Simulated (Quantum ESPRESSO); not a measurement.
## How AlN (P6_3mc) screens a charge (Quantum ESPRESSO)

The structure is hexagonal, space group P6_3mc (No. 186). Conventional cell: a = 3.115 Å, b = 3.115 Å, c = 4.989 Å, α = 90.00°, β = 90.00°, γ = 120.00°. Nearest to Al lie 4 N at 1.89 to 1.90 Å. N has 4 Al at 1.89 to 1.90 Å nearest. Farther neighbours and most contacts between anions are not listed.

| Quantity | Value |
| --- | --- |
| method | Quantum ESPRESSO plane-wave DFT, PBEsol, GBRV 1.5 PBEsol potentials; DFPT dielectric tensors, Born charges and zone-centre modes of the host (and 1 further level or step) |
| program | Quantum ESPRESSO 7.5 |
| settings of one run | pp set GBRV 1.5 PBEsol, k points 8x8x6 Gamma-centred, cutoff 544.228 eV, 12 bands, potential files Al: al_pbesol_v1.uspp.F.UPF, N: n_pbesol_v1.2.uspp.F.UPF, valence Al: 3.0, N: 5.0 e, potential kinds Al: us, N: us, cell from relaxed with Quantum ESPRESSO at this level in an earlier run |
| cost | 2 runs, 90 s in all on 4 MPI ranks of Arm Neoverse V1, shared host (the runs of this entry) |
| electronic dielectric constant, mean | 4.59 |
| static dielectric constant, mean | 8.69 |
| lowest optical mode | 234 cm⁻¹ |
| highest optical mode without the long-range field | 715 cm⁻¹ |

The electrons alone screen by 4.59 on average and the ions raise this to 8.69, so the ions give 47 % of the static constant. The static tensor is anisotropic, from 8.19 to 9.69.

[Hosts, paths, dates, database ids (printed as entryN), source tags and the programs' standing remarks are cut or masked in the printed files.]
